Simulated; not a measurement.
# MgF2 (P4_2/mnm):Ge_Mg, thermodynamic levels from a 72-atom cell

Aim: at which Fermi levels does Ge_Mg in MgF2 (P4_2/mnm) change its charge? The model is a cell of 72 host atoms with 1 Mg taken out and 1 Ge put in.

Main program and level: unnamed code; place-levels on PBEsol runs: charge-transition levels and formation energies with image-charge correction and potential alignment at the atomic sites; PAW set soft_1.

### 1. The starting structure

The cell holds 72 atoms: 23 Mg, 48 F and 1 Ge. Cell: a = 9.279 Å, b = 9.279 Å, c = 9.191 Å, α = 90.0°, β = 90.0°, γ = 90.0°. It derives from MgF2 (space group P4_2/mnm). Nearest the centre at fractional (0.500, 0.500, 0.667): Ge68 at 0.00 Å, F15 at 1.99 Å, F71 at 1.99 Å, F28 at 2.00 Å, F54 at 2.00 Å, F34 at 2.00 Å, F48 at 2.00 Å, Mg62 at 3.06 Å.

As a file:

```xyz
72
Lattice="9.2787 0.0000 0.0000 0.0000 9.2787 0.0000 0.0000 0.0000 9.1909" Properties=species:S:1:pos:R:3 pbc="T T T"
Mg    2.3197    2.3197    1.5318
Mg    0.0000    0.0000    0.0000
F     3.2315    3.2315    0.0000
F     3.7276    0.9118    1.5318
F     1.4079    1.4079    0.0000
F     0.9118    3.7276    1.5318
Mg    2.3197    2.3197    4.5955
Mg    0.0000    0.0000    3.0636
F     3.2315    3.2315    3.0636
F     3.7276    0.9118    4.5955
F     1.4079    1.4079    3.0636
F     0.9118    3.7276    4.5955
Mg    2.3197    2.3197    7.6591
Mg    0.0000    0.0000    6.1273
F     3.2315    3.2315    6.1273
F     3.7276    0.9118    7.6591
F     1.4079    1.4079    6.1273
F     0.9118    3.7276    7.6591
Mg    2.3197    6.9591    1.5318
Mg    0.0000    4.6394    0.0000
F     3.2315    7.8709    0.0000
F     3.7276    5.5512    1.5318
F     1.4079    6.0472    0.0000
F     0.9118    8.3669    1.5318
Mg    2.3197    6.9591    4.5955
Mg    0.0000    4.6394    3.0636
F     3.2315    7.8709    3.0636
F     3.7276    5.5512    4.5955
F     1.4079    6.0472    3.0636
F     0.9118    8.3669    4.5955
Mg    2.3197    6.9591    7.6591
Mg    0.0000    4.6394    6.1273
F     3.2315    7.8709    6.1273
F     3.7276    5.5512    7.6591
F     1.4079    6.0472    6.1273
F     0.9118    8.3669    7.6591
Mg    6.9591    2.3197    1.5318
Mg    4.6394    0.0000    0.0000
F     7.8709    3.2315    0.0000
F     8.3669    0.9118    1.5318
F     6.0472    1.4079    0.0000
F     5.5512    3.7276    1.5318
Mg    6.9591    2.3197    4.5955
Mg    4.6394    0.0000    3.0636
F     7.8709    3.2315    3.0636
F     8.3669    0.9118    4.5955
F     6.0472    1.4079    3.0636
F     5.5512    3.7276    4.5955
Mg    6.9591    2.3197    7.6591
Mg    4.6394    0.0000    6.1273
F     7.8709    3.2315    6.1273
F     8.3669    0.9118    7.6591
F     6.0472    1.4079    6.1273
F     5.5512    3.7276    7.6591
Mg    6.9591    6.9591    1.5318
Mg    4.6394    4.6394    0.0000
F     7.8709    7.8709    0.0000
F     8.3669    5.5512    1.5318
F     6.0472    6.0472    0.0000
F     5.5512    8.3669    1.5318
Mg    6.9591    6.9591    4.5955
Mg    4.6394    4.6394    3.0636
F     7.8709    7.8709    3.0636
F     8.3669    5.5512    4.5955
F     6.0472    6.0472    3.0636
F     5.5512    8.3669    4.5955
Mg    6.9591    6.9591    7.6591
Ge    4.6394    4.6394    6.1273
F     7.8709    7.8709    6.1273
F     8.3669    5.5512    7.6591
F     6.0472    6.0472    6.1273
F     5.5512    8.3669    7.6591
```

Screening for the image-charge correction: ε∞ = (2.03, 2.03, 2.06), ε0 = (5.73, 5.73, 4.84), from a response run on this crystal (DFPT, PBEsol) at that run's own cell.

The cell's shortest repeat is 9.2 Å.

### 2. Charge states

A transition level is the Fermi level at which two charge states cost the same, so each charge needs its own total energy, at its own relaxed structure.

Each atom starts 0.05 Å or so off its site in a random direction: a symmetric start keeps its symmetry, and would miss off-centre moves and Jahn–Teller distortions. Forces are taken at one point at (¼, ¼, ¼). The cell holds 1 electron more than the neutral one, with a uniform background that keeps it neutral on the whole. The electron count is odd, so at least one spin is unpaired; this run locks the moment at 1 μB.

The sampling was tested on the host first: at the k-points planned (1x1x1 shifted 0.25 0.25 0.25) its energy lies 0.000 eV an atom from the dense-mesh value, under the bound of 0.02 eV set for this test; that bounds the host's error, not the defect's.

One of the inputs; charge, spin and start change from state to state.

qm1_M1.relax/input.yaml reads:

```yaml
crystal:
  lattice:
    - [4.63936861, 0.0, 0.0]
    - [0.0, 4.63936861, 0.0]
    - [0.0, 0.0, 3.06364118]
  atoms:
    - { symbol: Mg, position: [0.5, 0.5, 0.5] }
    - { symbol: Mg, position: [0.0, 0.0, 0.0] }
    - { symbol: F, position: [0.69653738, 0.69653738, 0.0] }
    - { symbol: F, position: [0.80346262, 0.19653738, 0.5] }
    - { symbol: F, position: [0.30346262, 0.30346262, 0.0] }
    - { symbol: F, position: [0.19653738, 0.80346262, 0.5] }
  supercell: [2, 2, 3]
  defects: [{ substitution: { at: 67, symbol: Ge } }]
total_charge: -1
basis:
  ecutwfc: 420
  xc_grid: 2
hamiltonian:
  xc: pbesol
  pseudopotentials: { kind: paw, paw: { folder: soft_1 }, xc_functional: pbe }
kpoints:
  mp_grid: { grid: [1, 1, 1], shift: [0.25, 0.25, 0.25] }
magnetization:
  spin_polarized: true
  initial_magnetization: 1
  spin_locking: { lock_magnetization: hard }
scf:
  occupations: { method: fixed }
  max_iter: 60
output:
  forces: true
  charged_corrections: { epsilon: [2.03, 2.03, 2.06], static_epsilon: [5.73, 5.73, 4.84] }
relax:
  f_tol: 0.02
  max_steps: 80
  random_displacement: { amplitude: 0.05, seed: 6192 }
checkpoint:
  write: "../qm1_M1.relax.run"
  compress: false
  write_wavefunctions: true
  write_every: 100000
```

Command:

```console
> dft run input.yaml --threads 4 --pin off --max-ram 15073MiB --backend cpu --events-out ev --progress --plain --runs-dir out
```

The relaxed structure is kept and the sampling changed to a 2×2×2 shifted mesh.

The run of this state that the levels use, under PBEsol:

qm1_M1.point/input.yaml reads:

```yaml
crystal:
  checkpoint: "../qm1_M1.relax.run"
  host: checkpoint
total_charge: -1
basis:
  ecutwfc: 420
  xc_grid: 2
hamiltonian:
  xc: pbesol
  pseudopotentials: { kind: paw, paw: { folder: soft_1 }, xc_functional: pbe }
kpoints:
  mp_grid: { grid: [2, 2, 2], shift: [0.5, 0.5, 0.5] }
magnetization:
  spin_polarized: true
  initial_magnetization: 1
  spin_locking: { lock_magnetization: hard }
scf:
  occupations: { method: fermi_dirac, width: 0.01 }
  max_iter: 60
output:
  forces: true
  eigenvalues: true
  charged_corrections:
    epsilon: [2.03, 2.03, 2.06]
    static_epsilon: [5.73, 5.73, 4.84]
    defect_position: [0.5, 0.5, 0.666667]
  eigenstates: { localisation: true }
  populations: true
  efg: {}
checkpoint:
  read: "../qm1_M1.relax.run"
  write: "../qm1_M1.point.run"
  compress: false
  write_wavefunctions: false
  write_every: 100000
```

Relaxations under PBEsol at one point at (¼, ¼, ¼); times on 4 threads of Arm Neoverse V1, shared host:

| charge | moment (μB) | occupations | outcome | steps | largest displacement against the far atoms (Å) | time |
| --- | --- | --- | --- | --- | --- | --- |
| −1 | 1 | fixed | converged | 12 | 0.66 | 5.8 min |
| 0 | 0 | fixed | converged | 5 | 0.20 | 67 s |
| +1 | 1 | fixed | converged | 4 | 0.07 | 2 min |
| +2 | 0 | fixed | converged | 6 | 0.19 | 90 s |

Single points under PBEsol at a 2×2×2 shifted mesh; times on 4 threads of Arm Neoverse V1, shared host:

| charge | moment (μB) | occupations | outcome | time |
| --- | --- | --- | --- | --- |
| −1 | 1 | fermi-dirac | converged | 3.5 min |
| 0 | 0 | fermi-dirac | converged | 84 s |
| +1 | 1 | fermi-dirac | converged | 3 min |
| +2 | 0 | fermi-dirac | converged | 85 s |

Distances (Å) from Ge68 to the nearest atoms after relaxation with PBEsol:

| charge | moment (μB) | 1. | 2. | 3. | 4. | 5. | 6. |
| --- | --- | --- | --- | --- | --- | --- | --- |
| −1 | 1 | F 2.17 | F 2.17 | F 2.24 | F 2.24 | F 2.60 | F 2.61 |
| 0 | 0 | F 2.13 | F 2.14 | F 2.19 | F 2.19 | F 2.20 | F 2.20 |
| +1 | 1 | F 1.98 | F 1.99 | F 2.00 | F 2.00 | F 2.00 | F 2.00 |
| +2 | 0 | F 1.82 | F 1.82 | F 1.82 | F 1.82 | F 1.82 | F 1.82 |

### 3. Levels against the band edges, PBEsol

A charged cell interacts with its images and the background, and its potential has another zero than the host's. place-levels removes the first by a point-charge model, screened by the static dielectric constant since the ions have relaxed around the charge, and the second by comparing potentials at atoms far from the defect.

The host is a run of the defect-free crystal in the same cutoffs, grids and k-points, so that basis and sampling errors cancel in part in the differences. Its band edges come from a run of the primitive cell that searches the zone for them. The host is run in a cell of 18 atoms on a matching mesh. Chemical potentials are energies per atom of Mg (hcp) and Ge (diamond), run with the same functional and cutoff.

levels.point.yaml reads:

```yaml
host:
  run: host.point.run
  levels_from: { run: edges.point.run }
states: [qm1_M1.point.run, q0.point.run, qp1_M1.point.run, qp2.point.run]
geometry_from:
  qm1_M1.point.run: qm1_M1.relax.run
  q0.point.run: q0.relax.run
  qp1_M1.point.run: qp1_M1.relax.run
  qp2.point.run: qp2.relax.run
  host.point.run: host.relax.run
chemical_potentials:
  Mg:
    energy: -1912.054729
    dataset: "<sha256 of the dataset>"
  Ge:
    energy: -4253.503085
    dataset: "<sha256 of the dataset>"
epsilon: [2.03, 2.03, 2.06]
static_epsilon: [5.73, 5.73, 4.84]
vertical:
  - { from: qm1_M1.point.run, to: qm1_M1.point_neutral.run }
  - { from: qp1_M1.point.run, to: qp1_M1.point_neutral.run }
  - { from: qp2.point.run, to: qp2.point_neutral.run }
```

Command:

```console
> dft place-levels levels.point.yaml -- --threads 4 --pin off --max-ram 15073MiB
```

Numbers of over 12 decimals in the logs are rounded to 6 here.

The program printed:

```text
[... repeated set-up lines and file paths are left out, and long positions are rounded to six places ...]
(+2/+1) 2.960 eV above the valence edge, 3.927 eV under the conduction edge; not on the lower envelope
(+1/0) 2.534 eV above the valence edge, 4.354 eV under the conduction edge; not on the lower envelope
(0/-1) 7.398 eV above the valence edge, in the conduction band
(+2/0) 2.747 eV above the valence edge, 4.140 eV under the conduction edge: charges between them are lowest nowhere
formation energy of charge +2: -0.208 eV with the Fermi level at the valence edge
formation energy of charge +1: +2.752 eV with the Fermi level at the valence edge
formation energy of charge 0: +5.286 eV with the Fermi level at the valence edge
formation energy of charge -1: +12.683 eV with the Fermi level at the valence edge
vertical -1 to 0: no energy, since no alignment is typed
  the change from vertical[0].from (qm1_M1.point.run) to vertical[0].to (qm1_M1.point_neutral.run): by its potential at epsilon [2.03, 2.03, 2.06] it stands at 0.500 0.500 0.667, with an rms radius of about 1.8 Å (1.0 1.0 1.1 Å across the planes of the cell's [...]
vertical +1 to 0: no energy, since no alignment is typed
  the change from vertical[1].from (qp1_M1.point.run) to vertical[1].to (qp1_M1.point_neutral.run): by its potential at epsilon [2.03, 2.03, 2.06] it stands at 0.500 0.500 0.667, with an rms radius of about 2.1 Å (1.1 1.1 1.3 Å across the planes of the cell's [...]
vertical +2 to 0: no energy, since no alignment is typed
  the change from vertical[2].from (qp2.point.run) to vertical[2].to (qp2.point_neutral.run): by its potential at epsilon [2.03, 2.03, 2.06] it stands at 0.500 0.500 0.667, with an rms radius of about 3.3 Å (1.9 1.9 2.0 Å across the planes of the cell's [...]
  edges by pbesol of host.levels_from (edges.point.run), its mesh sampled to repeats of 27.57 Å (the valence edge +0.099 eV and the conduction edge -0.585 eV from those of the host's own run), gap 6.887 eV; the host is sampled to repeats of 26.12 Å
  the defect's cells are sampled to repeats of 26.12 Å, like sampling
  charge +2: -86776.8386 eV with its correction of +1.714 eV, at epsilon [5.73, 5.73, 4.84], aligned at sites: +0.0430 eV, mean over 37 atomic sites at or beyond 4.60 Å from the defect at [0.5000, 0.5000, 0.6667], with +0.000000 for the charge's moments and [...]
  charge +1: -86771.6735 eV with its correction of +0.496 eV, at epsilon [5.73, 5.73, 4.84], aligned at sites: +0.0893 eV, mean over 37 atomic sites at or beyond 4.60 Å from the defect at [0.5000, 0.5000, 0.6667], with +0.000000 for the charge's moments and [...]
  charge 0: +0.000 eV for its dipole among its images, +0.000 omitted
  charge -1: -86757.3321 eV with its correction of +0.277 eV, at epsilon [5.73, 5.73, 4.84], aligned at sites: +0.1302 eV, mean over 37 atomic sites at or beyond 4.60 Å from the defect at [0.5000, 0.5000, 0.6667], with -0.048816 for the charge's moments and [...]
  of states[3] (qp2.point.run): it parts from the run at its places by a charge that spreads by about 2 Å along one vector (1.6 Å or more is wide), by its potential at epsilon [2.03, 2.03, 2.06], taken for that of held ions (one typed too small widens it), [...]
  of states[2] (qp1_M1.point.run): its alignment with the host at atomic sites is doubtful: the mean over the far sites moves by +0.0639 eV from their farther parts to their nearer, more than 0.05 eV. [...]
  of states[0] (qm1_M1.point.run): its alignment with the host at atomic sites is doubtful: the mean over the far sites moves by +0.0682 eV from their farther parts to their nearer, more than 0.05 eV. [...]
  of vertical[0].from (qm1_M1.point.run): its displacements don't fall off away from the defect: farther atoms stand 0.016 Å off the host's places. [...]
  of vertical[0].to (qm1_M1.point_neutral.run): its displacements don't fall off away from the defect: farther atoms stand 0.016 Å off the host's places. [...]
  of vertical[1].from (qp1_M1.point.run): its displacements don't fall off away from the defect: farther atoms stand 0.016 Å off the host's places. [...]
  of vertical[1].to (qp1_M1.point_neutral.run): its displacements don't fall off away from the defect: farther atoms stand 0.016 Å off the host's places. [...]
  of vertical[2].from (qp2.point.run): its displacements don't fall off away from the defect: farther atoms stand 0.016 Å off the host's places. [...]
  of vertical[2].to (qp2.point_neutral.run): its displacements don't fall off away from the defect: farther atoms stand 0.016 Å off the host's places. [...]
```

The job ended after 0.53 s (4 threads of Arm Neoverse V1, shared host).

Levels between the charges placed, in eV above the valence top:

|  | gap (eV) | (+2/+1) | (+1/0) | (0/−1) |
| --- | --- | --- | --- | --- |
| PBEsol | 6.89 | 2.96 | 2.53 | 7.40 |

Corrections by state:

| charge | moment (μB) | image terms and alignment (eV) | band filling (eV) | ε used | over the lowest of its charge, as the program ranks them, band filling apart (eV) |
| --- | --- | --- | --- | --- | --- |
| +2 | 0.0 | 1.714 | - | principal values (4.84, 5.73, 5.73) | 0.000 |
| +1 | 1.0 | 0.496 | - | principal values (4.84, 5.73, 5.73) | 0.000 |
| 0 | 0.0 | 0.000 | - | - | 0.000 |
| −1 | 1.0 | 0.277 | - | principal values (4.84, 5.73, 5.73) | 0.000 |

The charged structures listed were also run neutral, and place-levels reads from each pair, by the potential or the spins, how wide the charge is by which they differ; that can be the carrier of either run.

| charge | rms radius (Å) | spread where it is widest against the cell (Å) | wide from (Å) | reading |
| --- | --- | --- | --- | --- |
| +2 | 3.3 | 1.99 | 1.59 | wide |
| +1 | 2.1 | 1.27 | 1.59 | narrow |
| −1 | 1.8 | 1.10 | 1.59 | narrow |

The neutral runs of these pairs need not share the spin of the lowest neutral state, and very wide values only mean spread over the cell.

From the program's caveats on the states, each cut to its opening words:

- charge +2: it parts from the run at its places by a charge that spreads by about 2 Å along one vector (1.6 Å or more is wide), by its potential at epsilon [2.03, 2.03, [...]
- charge +2: its alignment with the host at atomic sites is doubtful: the mean over the far sites moves by +0.1244 eV from their farther parts to their nearer, more than [...]
- charge +2, +1 (1 μB), −1 (1 μB): its displacements don't fall off away from the defect: farther atoms stand 0.016 Å off the host's places
- charge +1 (1 μB): its alignment with the host at atomic sites is doubtful: the mean over the far sites moves by +0.0639 eV from their farther parts to their nearer, more than [...]
- charge +1 (1 μB): flagged: stability check not made
- charge −1 (1 μB): its alignment with the host at atomic sites is doubtful: the mean over the far sites moves by +0.0682 eV from their farther parts to their nearer, more than [...]

Chemical potentials of the elements' reference phases, run alike. Formation energies (elemental references), with the Fermi level at the valence top and at the conduction bottom (gap 6.89 eV):

| charge | at valence top (eV) | at conduction bottom (eV) | correction included (eV) |
| --- | --- | --- | --- |
| +2 | -0.21 | 13.57 | 1.71 |
| +1 | 2.75 | 9.64 | 0.50 |
| 0 | 5.29 | 5.29 | 0.00 |
| −1 | 12.68 | 5.80 | 0.28 |

```
Fermi level (eV)  lowest formation energy (eV)
            0.00                         -0.21
            0.63                          1.04
            1.25                          2.29
            1.88                          3.55
            2.50                          4.80
            3.13                          5.29
            3.76                          5.29
            4.38                          5.29
            5.01                          5.29
            5.64                          5.29
            6.26                          5.29
            6.89                          5.29
```

### 4. Effect of the sampling

The relaxations' own energies give the levels at their sampling, for comparison.

levels.relax_mesh.yaml reads:

```yaml
host:
  run: host.relax.run
  levels_from: { run: edges.relax.run }
states: [qm1_M1.relax.run, q0.relax.run, qp1_M1.relax.run, qp2.relax.run]
chemical_potentials:
  Mg:
    energy: -1912.054729
    dataset: "<sha256 of the dataset>"
  Ge:
    energy: -4253.503085
    dataset: "<sha256 of the dataset>"
```

Command:

```console
> dft place-levels levels.relax_mesh.yaml -- --threads 4 --pin off --max-ram 15073MiB
```

The program printed:

```text
[...]
(0/-1) 7.401 eV above the valence edge, in the conduction band
[...]
formation energy of charge +2: -0.208 eV with the Fermi level at the valence edge
formation energy of charge +1: +2.752 eV with the Fermi level at the valence edge
formation energy of charge 0: +5.287 eV with the Fermi level at the valence edge
formation energy of charge -1: +12.688 eV with the Fermi level at the valence edge
  edges by pbesol of host.levels_from (edges.relax.run), its mesh sampled to repeats of 27.57 Å (the valence edge +0.099 eV and the conduction edge -0.585 eV from those of the host's own run), gap 6.887 eV; the host is sampled to repeats of 13.06 Å
[... the lines on each state left out ...]
```

It took 0.18 s on 4 threads.

Levels between neighbouring charges, in eV above the valence top:

|  | gap (eV) | (+2/+1) | (+1/0) | (0/−1) |
| --- | --- | --- | --- | --- |
| one point at (¼, ¼, ¼) | 6.89 | 2.96 | 2.53 | 7.40 |
| a 2×2×2 shifted mesh | 6.89 | 2.96 | 2.53 | 7.40 |

Going from one point at (¼, ¼, ¼) to a 2×2×2 shifted mesh moves the levels that carry no band-filling term by up to 0.00 eV and formation energies against the elements by up to 0.00 eV.

### 5. Outcome

```json
{
 "gap of the host": "6.89 eV (PBEsol)",
 "level (plus 2/plus 1)": "2.96 eV above the valence top, not a change between lowest states",
 "level (plus 1/0)": "2.53 eV above the valence top, not a change between lowest states",
 "level (0/minus 1)": "7.40 eV above the valence top, past the conduction bottom",
 "level (plus 2/0)": "2.75 eV above the valence top",
 "lowest of the charges placed, just above the valence top (0.02 eV)": "+2",
 "lowest of the charges placed, just below the conduction bottom (0.02 eV)": "0",
 "lowest formation energy at mid-gap of the charges run, elemental references": "5.29 eV"
}
```

In words: Of the charges placed (−1, 0, +1 and +2), the lowest changes at 2.75 eV (+2/0) above the valence top, in a gap of 6.89 eV. (+2/0) passes over charge +1, which lies 0.21 eV above the two there; a lower structure or spin state of it, if missed, would change that. Charges above +2 were not placed, so these runs say nothing of levels that involve them. States placed: +2 at 0 μB; +1 at 1 μB; 0 at 0 μB; −1 at 1 μB. Other spin states or structures, where not listed, weren't placed. Corrections reach 1.7 eV, so the cell is small for these charges and their levels are rough. Ge is taken at its element; compounds, which aren't counted here, bound the chemical potentials and would shift these formation energies. Going from one point at (¼, ¼, ¼) to a 2×2×2 shifted mesh moves the levels that carry no band-filling term by up to 0.00 eV and formation energies against the elements by up to 0.00 eV. The program doubts the alignment of potentials for at least one state, a sign that the cell is small. What this leaves open: PBEsol makes the gap too small and tends to spread out bound carriers; where a gas molecule sets a chemical potential or the host's formation energy, its binding is uncorrected.

[Logs are printed without paths, hosts, clocks, repeated set-up lines and the standing remarks that a program may print on its own settings, such as how far it seeks lower states.]

[Hosts, paths, dates, database ids (printed as entryN), source tags and the programs' standing remarks are cut or masked in the printed files.]

[Where a table of states has a column of steps, it counts the stored structures, which are thinned; the runs took as many ionic steps or more.]

[A defect's name tells the site on which it was built; relaxed atoms can leave that site.]

[For some hosts the program warned that the k-mesh of the response run may be too coarse for force constants and the static dielectric constant; such warnings are not shown here.]
